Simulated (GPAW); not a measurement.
# SiC (Moissanite): what the settings do to the optical spectrum

How far do the settings move the optical read-outs of SiC (Moissanite)?

Program: GPAW 26.7.0. Level of theory: DFT, LDA, plane-wave PAW (GPAW data sets), scalar-relativistic, RPA, optical limit. Results are calculated unless marked as measured.

## 1. Set-up

Symmetry: P6_3mc, No. 186, hexagonal system. The conventional cell has a = 3.076 Å, b = 3.076 Å, c = 5.048 Å, α = 90.00°, β = 90.00°, γ = 120.00°. Nearest to Si lie 4 C at 1.87 to 1.94 Å. C has 4 Si at 1.87 to 1.94 Å nearest. Farther neighbours are not listed.

Structure file:

```cif
data_structure
_symmetry_space_group_name_H-M 'P 1'
_symmetry_Int_Tables_number 1
_cell_length_a 3.0760
_cell_length_b 3.0760
_cell_length_c 5.0480
_cell_angle_alpha 90.000
_cell_angle_beta 90.000
_cell_angle_gamma 120.000
_cell_volume 41.36
loop_
_atom_site_label
_atom_site_type_symbol
_atom_site_fract_x
_atom_site_fract_y
_atom_site_fract_z
_atom_site_occupancy
Si1 Si 0.66667 0.33333 0.50000 1
Si2 Si 0.33333 0.66667 0.00000 1
C3 C 0.66667 0.33333 0.88500 1
C4 C 0.33333 0.66667 0.38500 1
```

## 2. Ground state

First the ground state: is it a metal or has it a gap?

This step: DFT, LDA, plane-wave PAW (GPAW data sets), scalar-relativistic, ground state (GPAW 26.7.0).

gs.py

```python
from ase import Atoms
from ase.dft.bandgap import bandgap
from gpaw import GPAW, PW, FermiDirac

atoms = Atoms(['Si', 'Si', 'C', 'C'],
              cell=[[3.075999999976, 0.000000000000, 0.000000000000],
                    [-1.537999999988, 2.663894142020, 0.000000000000],
                    [0.000000000000, 0.000000000000, 5.048000000000]],
              scaled_positions=[[0.666666666667, 0.333333333333, 0.500000000000],
                                [0.333333333333, 0.666666666667, 0.000000000000],
                                [0.666666666667, 0.333333333333, 0.885000000000],
                                [0.333333333333, 0.666666666667, 0.385000000000]],
              pbc=[True, True, True])
atoms.calc = GPAW(mode=PW(400), xc='LDA', kpts={'size': (9, 9, 5), 'gamma': True},
                  occupations=FermiDirac(0.05), maxiter=150, txt='gs.txt')
print('energy (eV)', atoms.get_potential_energy())
print('Fermi level (eV)', atoms.calc.get_fermi_level())
print('valence electrons', atoms.calc.get_number_of_electrons())
print('gap (eV)', bandgap(atoms.calc, output=None)[0])
print('direct gap (eV)', bandgap(atoms.calc, direct=True, output=None)[0])
atoms.calc.write('gs.gpw')
```

On the command line:

```bash
OMP_NUM_THREADS=1 python gs.py
```

Numbers of over 12 decimals in the logs are rounded to 6 here.

Log:

```text
__  _  _
 | _ |_)|_||  |
 |__||  | ||/\| - 26.7.0

Versions:
  Python: 3.12.14
  ASE:    3.29.0
  Numpy:  2.5.5
  Scipy:  1.18.1
  Libxc:  7.0.0

Input parameters:
  mode=PW(ecut=400.0),
  kpts=MonkhorstPack(size=(9, 9, 5), gamma=True),
  maxiter=150,
  occupations=Occupations(name='fermi-dirac', width=0.05, fixmagmom=False),
  xc=XC(name='LDA')

Diagonalizing LCAO Hamiltonian
Converting LCAO to pw mode

           C

[...]
|         12 |        15.792 |     0.000 |
|         13 |        16.926 |     0.000 |

Gap: 2.195 eV
Transition (v -> c):
  (s=0, k=0, n=7, [0.00, 0.00, 0.00]) -> (s=0, k=26, n=8, [0.33, 0.33, 0.00])
Direct/indirect transitions are different
Direct gap: 4.004 eV
Transition at: (s=0, k=39, n=7, [0.44, 0.00, 0.00])

--- standard output ---
energy (eV) -32.945722
Fermi level (eV) 9.626651
valence electrons 16.0
gap (eV) 2.195011
direct gap (eV) 4.004324
[key lines of the parts left out:]
Converged in 8 steps
Free energy:     -32.945722
dipole moment: (-0.000001, -0.000002, -8.894893)  # |e|*Ang
```

Run time: 9.1 s. Hardware: 1 thread of Arm Neoverse V1, shared host; peak memory 0.14 GiB.

This step gave:

| Property | Result |
| --- | --- |
| energy | -32.95 eV |
| Fermi energy | 9.627 eV |
| gap on the k-mesh | 2.195 eV |
| direct gap on the mesh | 4.004 eV |
| electrons | 16 |

There is a gap, 2.20 eV on this mesh (points off the mesh can give less), so no carriers' term is needed.

## 3. Bands for the response

At the fixed density, many empty bands are solved on the mesh of the response, since the spectrum sums over them.

This step: DFT, LDA, plane-wave PAW (GPAW data sets), scalar-relativistic, bands at fixed density (GPAW 26.7.0).

nscf.py

```python
from ase.dft.bandgap import bandgap
from gpaw import GPAW, FermiDirac

calc = GPAW('gs.gpw').fixed_density(kpts={'size': (12, 12, 6), 'gamma': True}, nbands=36, convergence={'bands': 30},
                                    occupations=FermiDirac(0.001), txt='nscf.txt')
print('gap (eV)', bandgap(calc, output=None)[0])
print('direct gap (eV)', bandgap(calc, direct=True, output=None)[0])
print('top band over the Fermi level (eV)', min(calc.get_eigenvalues(kpt=k)[29] for k in range(len(calc.get_ibz_k_points()))) - calc.get_fermi_level())
calc.write('full.gpw', mode='all')
```

On the command line:

```bash
OMP_NUM_THREADS=1 python nscf.py
```

Log:

```text
Diagonalizing LCAO Hamiltonian
Converting LCAO to pw mode
convergence criteria:
- Maximum integral of absolute [eigenst]ate change: 4e-08 eV^2 / valence electron
maximum number of iterations: 150

SCF iterations
|iter     |      energy | eigst |  dens |
|iter:   1||             | +2.92 |       |
|iter:   2||             | +1.28 |       |
|iter:   3||             | -0.11 |       |
[...]
|iter:  11||             | -6.76 |       |
|iter:  12||             | -7.19 |       |
|iter:  13||             | -7.61c|       |
SCF steps: 13
  __  _  _
 | _ |_)|_||  |
 |__||  | ||/\| - 26.7.0

Versions:
  Python: 3.12.14
  ASE:    3.29.0
  Numpy:  2.5.5
  Scipy:  1.18.1
  Libxc:  7.0.0

Input parameters:
  mode=PW(ecut=400.0),
  convergence={'bands': 30},
  gpts=array([15, 15, 24]),
  kpts=MonkhorstPack(size=(12, 12, 6), gamma=True),
  maxiter=150,
  nbands=36,
  occupations=Occupations(name='fermi-dirac', width=0.001, fixmagmom=False),
  parallel={},
  xc=XC(name='LDA')

--- standard output ---
gap (eV) 2.195011
direct gap (eV) 3.967284
top band over the Fermi level (eV) 24.554830
```

The job ended after 57 s (1 thread; peak memory 0.19 GiB).

Numbers from this step:

| Property | Result |
| --- | --- |
| direct gap on the mesh | 3.967 eV |

## 4. Dielectric function, RPA

Transitions between filled and empty bands, summed over the zone, give the optical response, so mesh, band count and broadening shape it.

The induced potential is part of this response.

This step: DFT, LDA, plane-wave PAW (GPAW data sets), scalar-relativistic, RPA, optical limit (GPAW 26.7.0).

df.py

```python
from gpaw.response.df import DielectricFunction

df = DielectricFunction('full.gpw', frequencies={'type': 'nonlinear', 'domega0': 0.03, 'omega2': 8},
                        ecut=80,
                        eta=0.1,
                        nbands=30,
                        txt='df.txt')
for direction in ['x', 'z']:
    df.get_dielectric_function(xc='RPA', direction=direction, filename=f'df_{direction}.csv')
```

On the command line:

```bash
OMP_NUM_THREADS=1 python df.py
```

Log:

```text
Using integrator: PointIntegrator
NonLinearFrequencyDescriptor(from 0.000 to 45.857 eV, 454 points)
Nonperiodic BCs:  [False False False]
Using integrator: PointIntegrator
NonLinearFrequencyDescriptor(from 0.000 to 45.857 eV, 454 points)
Nonperiodic BCs:  [False False False]

Calculating chi0 body with:
    Ground state adapter containing:
    Number of spins: 1
    Number of kpoints: 864
    Number of irreducible kpoints: 100
    Number of completely occupied states: 8
    Number of partially occupied states: 8

    Linear response parametrization:
    q_c: [0.0, 0.0, 0.0]
[...]
Calculating chi0 optical extensions with:
    Ground state adapter containing:
    Number of spins: 1
    Number of kpoints: 864
    Number of irreducible kpoints: 100
    Number of completely occupied states: 8
    Number of partially occupied states: 8

    Linear response parametrization:
    Number of frequency points: 454
    Planewave cutoff: 80.0
    Number of bands: 30
    Number of planewaves: 67
    Broadening (eta): 0.1
Integrating chi0 head and wings.

Symmetries of q_c:
    Direct symmetries (Uq -> q): 6
    Indirect symmetries (TUq -> q): 6
In total 12 allowed symmetries.

100 groups of equivalent kpoints. 88.425926% reduction.

Integral kind: spectral function wings
```

It took 8.7 s on 1 thread; peak memory 0.29 GiB.

Numbers from this step:

* electronic dielectric constant ε∞, mean over x, y and z (by symmetry where fewer were run): 6.828
* main peak of Im epsilon, first axis: 6.181 eV

The Im ε has structure finer than the step of the table below, so its rows give means over 0.5 eV, whole bins alone (the curve runs from 0 to 24.5 eV). Peaks (eV: height): E ∥ x 6.18: 17.3, 7.27: 16.6; E ∥ z 5.03: 9.51, 6.33: 21.7, 7.55: 16.2.

Values under the direct gap are tails of Lorentzian lines. Im ε against photon energy; means over each step:

```tsv
photon energy (eV)	E ∥ x	E ∥ z
0.5	0.0106	0.0130
1.0	0.0219	0.0272
1.5	0.0348	0.0436
2.0	0.0505	0.0644
2.5	0.0712	0.0931
3.0	0.100	0.137
3.5	0.147	0.214
4.0	0.235	0.399
4.5	0.562	1.79
5.0	2.14	6.89
5.5	5.02	9.16
6.0	14.4	13.5
6.5	13.9	16.5
7.0	14.9	13.1
7.5	12.7	14.5
8.0	11.2	9.78
8.5	10.0	8.38
9.0	9.42	8.24
9.5	6.37	6.53
10.0	5.63	5.19
10.5	5.17	4.05
11.0	4.36	3.45
11.5	3.51	3.15
12.0	2.93	3.21
12.5	2.22	2.26
13.0	2.24	2.36
13.5	2.03	2.13
14.0	1.92	1.62
14.5	1.44	1.10
15.0	1.34	1.10
15.5	1.13	1.09
16.0	0.963	0.929
16.5	0.812	0.755
17.0	0.672	0.621
17.5	0.606	0.637
18.0	0.518	0.596
18.5	0.476	0.477
19.0	0.483	0.469
19.5	0.361	0.383
20.0	0.296	0.373
20.5	0.263	0.346
21.0	0.242	0.361
21.5	0.226	0.347
22.0	0.245	0.305
22.5	0.242	0.266
23.0	0.267	0.286
23.5	0.273	0.241
24.0	0.265	0.196
```

## 5. Scissors of 1 eV

The gap is opened by hand; the transitions move up and the static response falls.

Changes to df.py since step 4:

```diff
@@ -6,4 +6,5 @@
                         nbands=30,
+                        eshift=1,
                         txt='df.txt')
-for direction in ['x', 'z']:
+for direction in ['x']:
     df.get_dielectric_function(xc='RPA', direction=direction, filename=f'df_{direction}.csv')
```

On the command line:

```bash
OMP_NUM_THREADS=1 python df.py
```

Log:

```text
Using integrator: PointIntegrator
NonLinearFrequencyDescriptor(from 0.000 to 45.857 eV, 454 points)
Nonperiodic BCs:  [False False False]
Using integrator: PointIntegrator
NonLinearFrequencyDescriptor(from 0.000 to 45.857 eV, 454 points)
Nonperiodic BCs:  [False False False]

Calculating chi0 body with:
    Ground state adapter containing:
    Number of spins: 1
    Number of kpoints: 864
    Number of irreducible kpoints: 100
    Number of completely occupied states: 8
    Number of partially occupied states: 8

    Linear response parametrization:
    q_c: [0.0, 0.0, 0.0]
[...]
Calculating chi0 optical extensions with:
    Ground state adapter containing:
    Number of spins: 1
    Number of kpoints: 864
    Number of irreducible kpoints: 100
    Number of completely occupied states: 8
    Number of partially occupied states: 8

    Linear response parametrization:
    Number of frequency points: 454
    Planewave cutoff: 80.0
    Number of bands: 30
    Number of planewaves: 67
    Broadening (eta): 0.1
Integrating chi0 head and wings.

Symmetries of q_c:
    Direct symmetries (Uq -> q): 6
    Indirect symmetries (TUq -> q): 6
In total 12 allowed symmetries.

100 groups of equivalent kpoints. 88.425926% reduction.

Integral kind: spectral function wings
```

The job ended after 8.5 s (1 thread; peak memory 0.29 GiB).

Numbers from this step:

```
electronic dielectric constant ε∞ along x : 6.026
main peak of Im epsilon, first axis       : 7.179 eV
```

The Im ε has structure finer than the step of the table below, so its rows give means over 1 eV, whole bins alone (the curve runs from 0 to 24.5 eV). Peaks (eV: height): base run 6.2: 17.3, 7.3: 16.6; scissors of 1 eV 7.2: 17.1, 8.3: 16.6.

The runs together. Im ε against photon energy; means over each step:

```tsv
photon energy (eV)	base run	scissors of 1 eV
1	0.0221	0.0145
2	0.0511	0.0322
3	0.102	0.0586
4	0.257	0.108
5	2.17	0.262
6	12.4	2.17
7	14.4	12.4
8	10.9	14.5
9	8.81	11.0
10	5.58	8.85
11	4.43	5.60
12	2.86	4.45
13	2.23	2.88
14	1.82	2.25
15	1.31	1.83
16	0.962	1.32
17	0.685	0.972
18	0.527	0.690
19	0.458	0.532
20	0.296	0.463
21	0.242	0.299
22	0.241	0.244
23	0.262	0.243
24	0.260	0.264
```

ε∞ along x goes from 6.66 to 6.03 and the main peak goes from 6.18 to 7.18 eV, at about the same cost with the bands' step included (this step alone took 8.5 s, against 8.7 s). The two runs hold different numbers of directions, so their times don't compare closely.

## 6. Local-field cutoff, 20 eV

The size of the dielectric matrix is changed.

df.py

```python
from gpaw.response.df import DielectricFunction

df = DielectricFunction('full.gpw', frequencies={'type': 'nonlinear', 'domega0': 0.03, 'omega2': 8},
                        ecut=20,
                        eta=0.1,
                        nbands=30,
                        txt='df.txt')
for direction in ['z']:
    df.get_dielectric_function(xc='RPA', direction=direction, filename=f'df_{direction}.csv')
```

On the command line:

```bash
OMP_NUM_THREADS=1 python df.py
```

Log:

```text
Using integrator: PointIntegrator
NonLinearFrequencyDescriptor(from 0.000 to 45.857 eV, 454 points)
Nonperiodic BCs:  [False False False]
Using integrator: PointIntegrator
NonLinearFrequencyDescriptor(from 0.000 to 45.857 eV, 454 points)
Nonperiodic BCs:  [False False False]

Calculating chi0 body with:
    Ground state adapter containing:
    Number of spins: 1
    Number of kpoints: 864
    Number of irreducible kpoints: 100
    Number of completely occupied states: 8
    Number of partially occupied states: 8

    Linear response parametrization:
    q_c: [0.0, 0.0, 0.0]
[...]
Calculating chi0 optical extensions with:
    Ground state adapter containing:
    Number of spins: 1
    Number of kpoints: 864
    Number of irreducible kpoints: 100
    Number of completely occupied states: 8
    Number of partially occupied states: 8

    Linear response parametrization:
    Number of frequency points: 454
    Planewave cutoff: 20.0
    Number of bands: 30
    Number of planewaves: 3
    Broadening (eta): 0.1
Integrating chi0 head and wings.

Symmetries of q_c:
    Direct symmetries (Uq -> q): 6
    Indirect symmetries (TUq -> q): 6
In total 12 allowed symmetries.

100 groups of equivalent kpoints. 88.425926% reduction.

Integral kind: spectral function wings
```

Run time: 6.4 s. Hardware: 1 thread; peak memory 0.2 GiB.

Numbers from this step:

- main peak of Im epsilon, E along z: 6.332 eV
- electronic dielectric constant ε∞ along z: 7.685

The local-field cutoff is low, so local fields may not be converged.

The Im ε has structure finer than the step of the table below, so its rows give means over 0.5 eV, whole bins alone (the curve runs from 0 to 24.5 eV). Peaks (eV: height): base run 5.03: 9.51, 6.33: 21.7, 7.55: 16.2; local-field cutoff, 20 eV 5.03: 10.4, 6.33: 25.0, 7.50: 17.8.

The runs together. Table of Im ε by photon energy; means over each step:

```tsv
photon energy (eV)	base run	local-field cutoff, 20 eV
0.5	0.0130	0.0146
1.0	0.0272	0.0305
1.5	0.0436	0.0490
2.0	0.0644	0.0724
2.5	0.0931	0.105
3.0	0.137	0.154
3.5	0.214	0.242
4.0	0.399	0.451
4.5	1.79	2.03
5.0	6.89	7.65
5.5	9.16	10.5
6.0	13.5	16.2
6.5	16.5	18.7
7.0	13.1	15.3
7.5	14.5	15.7
8.0	9.78	10.3
8.5	8.38	8.98
9.0	8.24	8.88
9.5	6.53	6.19
10.0	5.19	5.16
10.5	4.05	4.05
11.0	3.45	3.25
11.5	3.15	3.14
12.0	3.21	2.88
12.5	2.26	2.03
13.0	2.36	2.05
13.5	2.13	1.70
14.0	1.62	1.32
14.5	1.10	0.942
15.0	1.10	0.930
15.5	1.09	0.912
16.0	0.929	0.746
16.5	0.755	0.609
17.0	0.621	0.523
17.5	0.637	0.547
18.0	0.596	0.480
18.5	0.477	0.390
19.0	0.469	0.383
19.5	0.383	0.315
20.0	0.373	0.304
20.5	0.346	0.308
21.0	0.361	0.299
21.5	0.347	0.267
22.0	0.305	0.242
22.5	0.266	0.207
23.0	0.286	0.214
23.5	0.241	0.200
24.0	0.196	0.169
```

ε∞ along z goes from 7.16 to 7.68 and the main peak along z goes from 6.35 to 6.33 eV, at about the same cost with the bands' step included (this step alone took 6.4 s, against 8.7 s). The two runs hold different numbers of directions, so their times don't compare closely.

## 7. Broadening, 0.02 eV

Only the lines' width or shape changes, not the transitions.

df.py

```python
from gpaw.response.df import DielectricFunction

df = DielectricFunction('full.gpw', frequencies={'type': 'nonlinear', 'domega0': 0.03, 'omega2': 8},
                        ecut=80,
                        eta=0.02,
                        nbands=30,
                        txt='df.txt')
for direction in ['x']:
    df.get_dielectric_function(xc='RPA', direction=direction, filename=f'df_{direction}.csv')
```

On the command line:

```bash
OMP_NUM_THREADS=1 python df.py
```

Log:

```text
Using integrator: PointIntegrator
NonLinearFrequencyDescriptor(from 0.000 to 45.857 eV, 454 points)
Nonperiodic BCs:  [False False False]
Using integrator: PointIntegrator
NonLinearFrequencyDescriptor(from 0.000 to 45.857 eV, 454 points)
Nonperiodic BCs:  [False False False]

Calculating chi0 body with:
    Ground state adapter containing:
    Number of spins: 1
    Number of kpoints: 864
    Number of irreducible kpoints: 100
    Number of completely occupied states: 8
    Number of partially occupied states: 8

    Linear response parametrization:
    q_c: [0.0, 0.0, 0.0]
[...]
Calculating chi0 optical extensions with:
    Ground state adapter containing:
    Number of spins: 1
    Number of kpoints: 864
    Number of irreducible kpoints: 100
    Number of completely occupied states: 8
    Number of partially occupied states: 8

    Linear response parametrization:
    Number of frequency points: 454
    Planewave cutoff: 80.0
    Number of bands: 30
    Number of planewaves: 67
    Broadening (eta): 0.02
Integrating chi0 head and wings.

Symmetries of q_c:
    Direct symmetries (Uq -> q): 6
    Indirect symmetries (TUq -> q): 6
In total 12 allowed symmetries.

100 groups of equivalent kpoints. 88.425926% reduction.

Integral kind: spectral function wings
```

The job ended after 7.5 s (1 thread; peak memory 0.29 GiB).

Read-outs, printed or worked out from the files:

```
electronic dielectric constant ε∞ along x : 6.665
```

The sum runs over mesh points 0.21 Å⁻¹ apart with no interpolation, so peaks are partly noise of the mesh and static values carry its error.

The Im ε has structure finer than the step of the table below, so its rows give means over 1 eV, whole bins alone (the curve runs from 0 to 24.5 eV). Peaks (eV: height): base run 6.2: 17.3, 7.3: 16.6; broadening, 0.02 eV 5.9: 18.9, 6.2: 23.8, 6.5: 14.8, 6.8: 16.9, 7.3: 23.6, 8.2: 13.4, 9.1: 11.3.

The runs together. The Im ε by photon energy; means over each step:

```tsv
photon energy (eV)	base run	broadening, 0.02 eV
1	0.0221	0.00441
2	0.0511	0.0102
3	0.102	0.0205
4	0.257	0.0576
5	2.17	1.75
6	12.4	13.1
7	14.4	15.1
8	10.9	11.0
9	8.81	8.96
10	5.58	5.48
11	4.43	4.48
12	2.86	2.79
13	2.23	2.22
14	1.82	1.80
15	1.31	1.30
16	0.962	0.939
17	0.685	0.656
18	0.527	0.507
19	0.458	0.452
20	0.296	0.275
21	0.242	0.227
22	0.241	0.231
23	0.262	0.256
24	0.260	0.256
```

ε∞ along x stays at 6.66, at about the same cost with the bands' step included (this step alone took 7.5 s, against 8.7 s). The two runs hold different numbers of directions, so their times don't compare closely.

## 8. Cost and result

Missteps, static runs and runs along another axis are left out of this table.

Times include the step that made the bands; memory is that of the last step alone.

Times are for 1 thread of Arm Neoverse V1, shared host. The series side by side:

```tsv
no.	run	electronic dielectric constant ε∞ along x	time	memory (GiB)
1	dielectric function, RPA	6.664	66 s	0.29
2	scissors of 1 eV	6.026	66 s	0.29
3	broadening, 0.02 eV (k not converged)	6.665	65 s	0.29
```

## 9. What came out

```
electronic dielectric constant ε∞, mean over x, y and z (by symmetry where fewer were run) (RPA) : 6.83
main peak of Im epsilon, first axis                                                              : 6.18 eV
```

In words: ε∞ moves most in “scissors of 1 eV, E ∥ x” (-10 %) and “local-field cutoff, 20 eV, E ∥ z” (+7 %). It changes by under 1 % in “broadening, 0.02 eV, E ∥ x”. On the mesh the gap is 2.20 eV and the least direct gap 3.97 eV, so on this mesh the band edges lie at different points. Across the runs of step 8 the electronic dielectric constant ε∞ along x runs from 6.03 (scissors of 1 eV) to 6.66 (broadening, 0.02 eV (k not converged)). Excitons and phonon-assisted transitions are missing; LDA gaps are as a rule too small, which pulls the onset down and ε∞ up. The sum runs over mesh points, so small or evenly spaced maxima can still be ripples of the mesh. The curves end at 25 eV, about where the summed bands run out.

[Machine, clock and banner lines and Python warnings are left out of the logs.]

[Logs are printed without paths, hosts, clocks, repeated set-up lines and the standing remarks that a program may print on its own settings, such as how far it seeks lower states.]

[Hosts, paths, dates, database ids (printed as entryN), source tags and the programs' standing remarks are cut or masked in the printed files.]
